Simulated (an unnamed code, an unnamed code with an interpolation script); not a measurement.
# G0W0 band structure of PbS (Pnma), part 2 of 2

Aim: the G0W0 bands of PbS (Pnma) along the symmetry lines, with the gap off the mesh.

unnamed code; LDA, Wannier functions and G0W0, plane waves, PAW. Known limits of the many-body steps: not at the basis limit; model gap, bands may invert with spin-orbit coupling; mesh may overstate the screening; no spin-orbit coupling; coarse k mesh.

So far. Step 3 (Wannier functions (Pb:6p S:3p) on 4×8×8): Near the gap the model misses directly solved bands by 1.6 meV r.m.s. and by 17 meV at most in the window tested. This tests the starting bands, not the corrections carried with them. Step 4 (G0W0 at every point of the mesh: 2×4×4 mesh, 1474 empty …): The gap on the mesh goes from 0.29 eV to 0.71 eV, a correction of +0.42 eV.

### Step 5. Interpolating the corrections

A script adds the corrections, carried to the Wannier functions and back, to the LDA levels, along the path and on a 9×13×9 mesh.

- G0W0 gap over the zone: 0.711 eV
- valence top at: T
- conduction bottom at: Z
- starting gap over the zone: 0.291 eV
- least direct G0W0 gap: 0.7244 eV
- G0W0 gap on the mesh: 0.7108 eV
- valence width, start: 5.020 eV
- valence width, G0W0: 4.956 eV
- gap by a rigid shift: 0.7104 eV

Levels solved directly plus the interpolated quasiparticle correction. Limits: finite bands, cutoff and mesh; no spin-orbit coupling; coarse k mesh. The quasiparticle bands at the labelled points (eV, zero at the valence-band top of each set):

```
    point  band 37  band 38  band 39  band 40  band 41
        Γ    -1.82    -1.81    -0.78    -0.75     1.77
  halfway    -1.79    -1.64    -1.61    -0.49     1.78
        X    -1.77    -1.77    -1.15    -1.15     3.05
  halfway    -1.66    -1.66    -0.98    -0.98     2.63
        S    -2.12    -2.12    -2.12    -2.12     3.81
  halfway    -2.61    -2.61    -1.03    -1.03     2.28
        Y    -1.80    -1.80    -0.74    -0.74     1.80
  halfway    -2.14    -2.12    -1.76    -1.15     3.07
        Γ    -1.82    -1.81    -0.78    -0.75     1.77
  halfway    -1.76    -1.30    -0.56    -0.54     1.33
        Z    -1.68    -1.68    -0.01    -0.01     0.71
  halfway    -1.51    -1.51    -0.46    -0.46     1.22
        U    -1.06    -1.06    -1.04    -1.04     1.96
  halfway    -0.77    -0.77    -0.76    -0.76     1.78
        R    -0.96    -0.96    -0.96    -0.96     1.95
  halfway    -0.99    -0.99    -0.61    -0.61     1.30
        T    -0.99    -0.99     0.00     0.00     0.73
  halfway    -1.05    -1.05    -0.96    -0.96     1.95
        Z    -1.68    -1.68    -0.01    -0.01     0.71
jump to X    -1.77    -1.77    -1.15    -1.15     3.05
  halfway    -1.90    -1.90    -1.11    -1.11     2.70
        U    -1.06    -1.06    -1.04    -1.04     1.96
jump to Y    -1.80    -1.80    -0.74    -0.74     1.80
  halfway    -1.75    -1.75    -0.53    -0.53     1.36
        T    -0.99    -0.99     0.00     0.00     0.73
jump to S    -2.12    -2.12    -2.12    -2.12     3.81
```

The same for LDA:

| point | band 37 | band 38 | band 39 | band 40 | band 41 |
| --- | --- | --- | --- | --- | --- |
| Γ | -1.75 | -1.74 | -0.78 | -0.76 | 1.34 |
| X | -1.71 | -1.71 | -1.13 | -1.13 | 2.56 |
| S | -2.09 | -2.09 | -2.09 | -2.09 | 3.34 |
| Y | -1.73 | -1.73 | -0.75 | -0.75 | 1.38 |
| Γ | -1.75 | -1.74 | -0.78 | -0.76 | 1.34 |
| Z | -1.62 | -1.62 | -0.01 | -0.01 | 0.29 |
| U | -1.06 | -1.06 | -1.04 | -1.04 | 1.52 |
| R | -0.92 | -0.92 | -0.92 | -0.92 | 1.48 |
| T | -0.93 | -0.93 | 0.00 | 0.00 | 0.31 |
| Z | -1.62 | -1.62 | -0.01 | -0.01 | 0.29 |
| X | -1.71 | -1.71 | -1.13 | -1.13 | 2.56 |
| U | -1.06 | -1.06 | -1.04 | -1.04 | 1.52 |
| Y | -1.73 | -1.73 | -0.75 | -0.75 | 1.38 |
| T | -0.93 | -0.93 | 0.00 | 0.00 | 0.31 |

Minima of the lowest conduction band, from levels solved directly at the displaced points, plus the interpolated correction; masses are left empty at degenerate points, on flat bands and where the interpolated correction rules the curvature; G0W0 masses are rough. Conduction valleys, by row:

| point | k (reciprocal lattice) | valleys in the zone | G0W0 level above the valence top (eV) | LDA level above the valence top (eV) | G0W0 principal masses (m_e) | LDA principal masses (m_e) |
| --- | --- | --- | --- | --- | --- | --- |
| Z | 0.000 0.000 -0.500 | 1 | 0.711 | 0.291 | - | - |
| T | 0.000 -0.500 -0.500 | 1 | 0.728 | 0.307 | - | - |

Second differences of levels solved directly at the displaced points, plus the interpolated correction, at the quasiparticle band edges; no spin-orbit coupling; left empty where the band is flat or the interpolated correction rules the curvature. Effective masses, by row:

```
 carrier  point  Cartesian direction  band  LDA mass (m_e)  G0W0 mass (m_e)
    hole      T                  100    40           0.118             0.13
    hole      T                  100    39           0.118             0.13
    hole      T                  001    40            0.12            0.155
    hole      T                  001    39            0.12            0.155
    hole      T                  110    40            0.12            0.146
    hole      T                  110    39            0.12            0.146
    hole      T                  111    39           0.119            0.126
electron      Z                  010    41           0.145            0.155
electron      Z                  010    42           0.145            0.155
electron      Z                  001    42           0.094            0.106
electron      Z                  110    41           0.129            0.156
electron      Z                  110    42           0.129            0.156
electron      Z                  111    42           0.104             0.12
```

Corrections by starting level (eV, on the run's own energy scale, so only their differences matter):

```csv
start,correction
-5.02,−0.23
-3.73,−0.29
-3.41,−0.30
-2.69,−0.32
-2.39,−0.30
-2.14,−0.30
-1.85,−0.35
-1.06,−0.30
-0.77,−0.29
-0.01,−0.29
0.31,+0.13
1.37,+0.13
1.90,+0.23
2.35,+0.18
3.08,+0.19
3.29,+0.23
3.86,+0.05
4.60,+0.14
```

### Step 6. LDA+SOC bands, for comparison

The many-body steps leave out spin-orbit coupling, so its effect is taken from a two-component run, with twice the bands.

This step: DFT, LDA with spin-orbit coupling, plane waves, PAW.

Contents of input.yaml:

```yaml
crystal:
  lattice:
    - [8.43319393, 0.0, 0.0]
    - [0.0, 4.23050716, 0.0]
    - [0.0, 0.0, 5.9824948]
  atoms:
    - { symbol: Pb, position: [0.12376494, 0.75, 0.75008876] }
    - { symbol: Pb, position: [0.62376494, 0.75, 0.74991124] }
    - { symbol: Pb, position: [0.87623506, 0.25, 0.24991124] }
    - { symbol: Pb, position: [0.37623506, 0.25, 0.25008876] }
    - { symbol: S, position: [0.87475634, 0.25, 0.75094903] }
    - { symbol: S, position: [0.37475634, 0.25, 0.74905097] }
    - { symbol: S, position: [0.12524366, 0.75, 0.24905097] }
    - { symbol: S, position: [0.62524366, 0.75, 0.25094903] }
kpoints:
  mp_grid: { grid: [2, 4, 4] }
  band_path:
    path:
      - [[0.0, 0.0, 0.0], [0.5, 0.0, 0.0], [0.5, 0.5, 0.0], [0.0, 0.5, 0.0], [0.0, 0.0, 0.0], [0.0, 0.0, 0.5], [0.5, 0.0, 0.5], [0.5, 0.5, 0.5], [0.0, 0.5, 0.5], [0.0, 0.0, 0.5]]
      - [[0.5, 0.0, 0.0], [0.5, 0.0, 0.5]]
      - [[0.0, 0.5, 0.0], [0.0, 0.5, 0.5]]
      - [[0.5, 0.5, 0.0], [0.5, 0.5, 0.5]]
    npoints: 10
hamiltonian:
  xc: lda
scf:
  occupations: { method: fermi_dirac, width: 0.02 }
  n_extra_bands: 12
magnetization:
  noncollinear: true
  spin_orbit: true
output:
  eigenvalues: true
```

Launch:

```sh
$ dft run input.yaml --threads 16 --pin off --max-ram 64512MiB --backend cuda --events-out ev --progress --plain --runs-dir out --devices 1 --max-vram 78GiB
```

Numbers of over 12 decimals in the logs are rounded to 6 here.

The log of the run:

```text
[...]
GPUs: using 1 of 1 available (devices: 1).
[...]
non-collinear run that drives no moment, with spin-orbit: no starting moment large enough to seed its density (crystal.atoms[].spin), no starting occupations that ask for one, no magnetisation constraint and no magnetic field, so the semilocal B_xc is pinned to zero
[...]
GPU FFT provider: cuFFT
GPU libraries: cuBLAS 13.8.1, cuFFT 12.4.0, cuSOLVER 12.3.2
[...]
Crystal: 8 atoms, lattice volume = 213.436 Å³
Basis set: ecut = 420 eV, 4169 PW (Γ)
Bands: 92, of which v1, the nominal top of the filled ones, is band 80 counted from 1 (79 counted from 0)
Symmetry: 8 space group operations + 8 with time reversal
[...]
k-points: 18 of 32
Projection manifold: j_resolved (fully-relativistic pseudo-atomic orbitals)
[...]
GPU buffer pool allocated for 72000 grid points (all kernels)
[...]
SCF iter   1: F=—  HF=-50039.109851 eV  |F-HF|=—  |Δ(HF+E_count)|=         —  Δρ=2.62e-2  dr2=3.28e0  dr2_m=0.00e0 (ungated)  ethr=3.10e-3  |M|=0.00e0 ∫|m|=0.00e0 μB  |m|>n=0.0e0 m-floor=0.0e0 τ_xc=0.0e0  β_m=0.30  ⟨swp⟩=7.3  Hψ=4027  notcnv=0
[...]
spin=Noncollinear: Resta preconditioning applied to the charge; magnetization (m_x, m_y, m_z) channels mix plain (no charge-response kernel on spin).
SCF iter   2: F=—  HF=-50038.469477 eV  |F-HF|=—  |Δ(HF+E_count)|=   6.40e-1  Δρ=1.49e-2  dr2=9.76e-1  dr2_m=0.00e0 (ungated)  ethr=3.10e-3  |M|=0.00e0 ∫|m|=0.00e0 μB  |m|>n=0.0e0 m-floor=0.0e0 τ_xc=0.0e0  β_m=0.47  ⟨swp⟩=1.7  Hψ=1010  notcnv=0  defer=48
[...]
SCF iter   8: F=-50038.261974 eV  HF=-50038.261974 eV  |F-HF|=3.43e-8  |Δ(HF+E_count)|=   6.75e-8  Δρ=4.01e-6  dr2=5.37e-8  dr2_m=0.00e0 (ungated)  ethr=1.25e-10  |M|=0.00e0 ∫|m|=0.00e0 μB  |m|>n=0.0e0 m-floor=0.0e0 τ_xc=0.0e0  ⟨swp⟩=9.2  Hψ=3048  notcnv=0
SCF 1 converged in 8 iterations: F = -50038.261974 eV  dr2 = 5.37e-8
[...]
SCF converged after 8 iterations
Magnetization: |M| = 0.0000 μB,  M = (+0.0000, +0.0000, +0.0000) μB
Absolute magnetization: 0.0000 μB (∫|m|)
  site 0: m = (+0.0000, +0.0000, +0.0000) μB, |m| = 0.0000 μB  (R = 1.23 Å)
  site 1: m = (+0.0000, +0.0000, +0.0000) μB, |m| = 0.0000 μB  (R = 1.23 Å)
  site 2: m = (+0.0000, +0.0000, +0.0000) μB, |m| = 0.0000 μB  (R = 1.23 Å)
  site 3: m = (+0.0000, +0.0000, +0.0000) μB, |m| = 0.0000 μB  (R = 1.23 Å)
  site 4: m = (+0.0000, +0.0000, +0.0000) μB, |m| = 0.0000 μB  (R = 1.23 Å)
  site 5: m = (+0.0000, +0.0000, +0.0000) μB, |m| = 0.0000 μB  (R = 1.23 Å)
  site 6: m = (+0.0000, +0.0000, +0.0000) μB, |m| = 0.0000 μB  (R = 1.23 Å)
  site 7: m = (+0.0000, +0.0000, +0.0000) μB, |m| = 0.0000 μB  (R = 1.23 Å)
Free energy (F): -50038.261974 eV
[...]
Internal energy: -50038.260059 eV  (E = F + TS)
E sigma→0 (E₀):  -50038.261016 eV
Entropy (-TS):   -0.001916 eV (-0.239 meV/atom)
Fermi energy:    7.628504 eV
[...]
--- Band table (eV; the first three rows and the last of 18) ---
  k-point 0: bands = [... 76 lower, 6.8836, 6.8836, 6.9078, 6.9078, 8.6837, 8.6837, 8.6856, 8.6856, ... 8 higher]
  k-point 1: bands = [... 76 lower, 7.0909, 7.0909, 7.1154, 7.1154, 8.2780, 8.2780, 8.2886, 8.2886, ... 8 higher]
  k-point 2: bands = [... 76 lower, 7.5595, 7.5595, 7.5595, 7.5595, 7.6827, 7.6827, 7.6827, 7.6827, ... 8 higher]
  k-point 17: bands = [... 76 lower, 6.7422, 6.7422, 6.7422, 6.7422, 8.9353, 8.9353, 8.9353, 8.9353, ... 8 higher]
```

The job ended after 6.2 s (1 × NVIDIA GB200 (shared by 2 runs) with 16 threads of Arm Neoverse V2, shared host; peak memory 2.7 GiB).

This step gave:

| Property | Result |
| --- | --- |
| filled bands | 80 |
| gap | 0.1071 eV |
| valence top at | k = (0.000, -0.500, -0.500) |
| conduction bottom at | k = (0.000, 0.000, -0.500) |
| least direct gap | 0.1192 eV |

The gap stands −0.18 eV against LDA.

### Step 7. Outcome

| Property | Result |
| --- | --- |
| LDA gap | 0.29 eV |
| G0W0 gap over the zone | 0.71 eV, indirect |
| least direct G0W0 gap, in the model | 0.72 eV |
| GW settings | 2×4×4 mesh, 1474 empty bands, screening to 210 eV |
| known limits | not at the basis limit; model gap, bands may invert with spin-orbit coupling; mesh may overstate the screening; no spin-orbit coupling; coarse k mesh |

What this shows: The Wannier model follows the LDA bands to 2 meV r.m.s. near the gap. The G0W0 gap over the zone is 0.71 eV, indirect, from T to Z; on the mesh alone it is 0.71 eV, nearly the same. The valence width in the model goes from 5.02 eV to 4.96 eV. At the band edge the lightest electron mass is 0.094 m_e at the start and 0.11 m_e in G0W0; the G0W0 masses rest on corrections from the 2×4×4 mesh alone and are rough. LDA+SOC gives a gap of 0.11 eV on the same path, a spin-orbit change of −0.18 eV that can't simply be added, since the bands may invert. Bands and cutoff are finite, so the gap is not at the basis limit. The miss can reach some tenths of an eV and take either sign; the mesh is an error of its own. Above the frozen window of the model the interpolated levels need not meet the computed ones, even at points of the mesh. The 2×4×4 mesh is coarse for this cell (its supercell is 17 Å along the shortest edge). The RPA ε∞ on it, from the LDA start, is 61.17, 62.15 and 62.77; such meshes misread the long-range screening, most where the gap is narrow. Where an edge is built on 6p states of lead, bismuth or thallium, scalar-relativistic gaps usually stand too wide, by a few tenths to over one eV. With atoms this heavy and so narrow a gap, spin-orbit coupling can invert the bands. These scalar-relativistic gaps are then model values, not to be set against experiment, and a spin-orbit change taken from DFT can't simply be added. The RPA ε∞ on this mesh reaches over 25; with a narrow direct gap a coarse mesh can overstate it, and the correction is then too small.

[Paths, hosts, dates, memory and timing lines, banners, echoed tables and standing remarks are left out of the program output.]

[Logs are printed without paths, hosts, clocks, repeated set-up lines and the standing remarks that a program may print on its own settings, such as how far it seeks lower states.]

[Runs of the session that timed out or met a known fault of the program may be left out.]

[Hosts, paths, dates, database ids (printed as entryN), source tags and the programs' standing remarks are cut or masked in the printed files.]
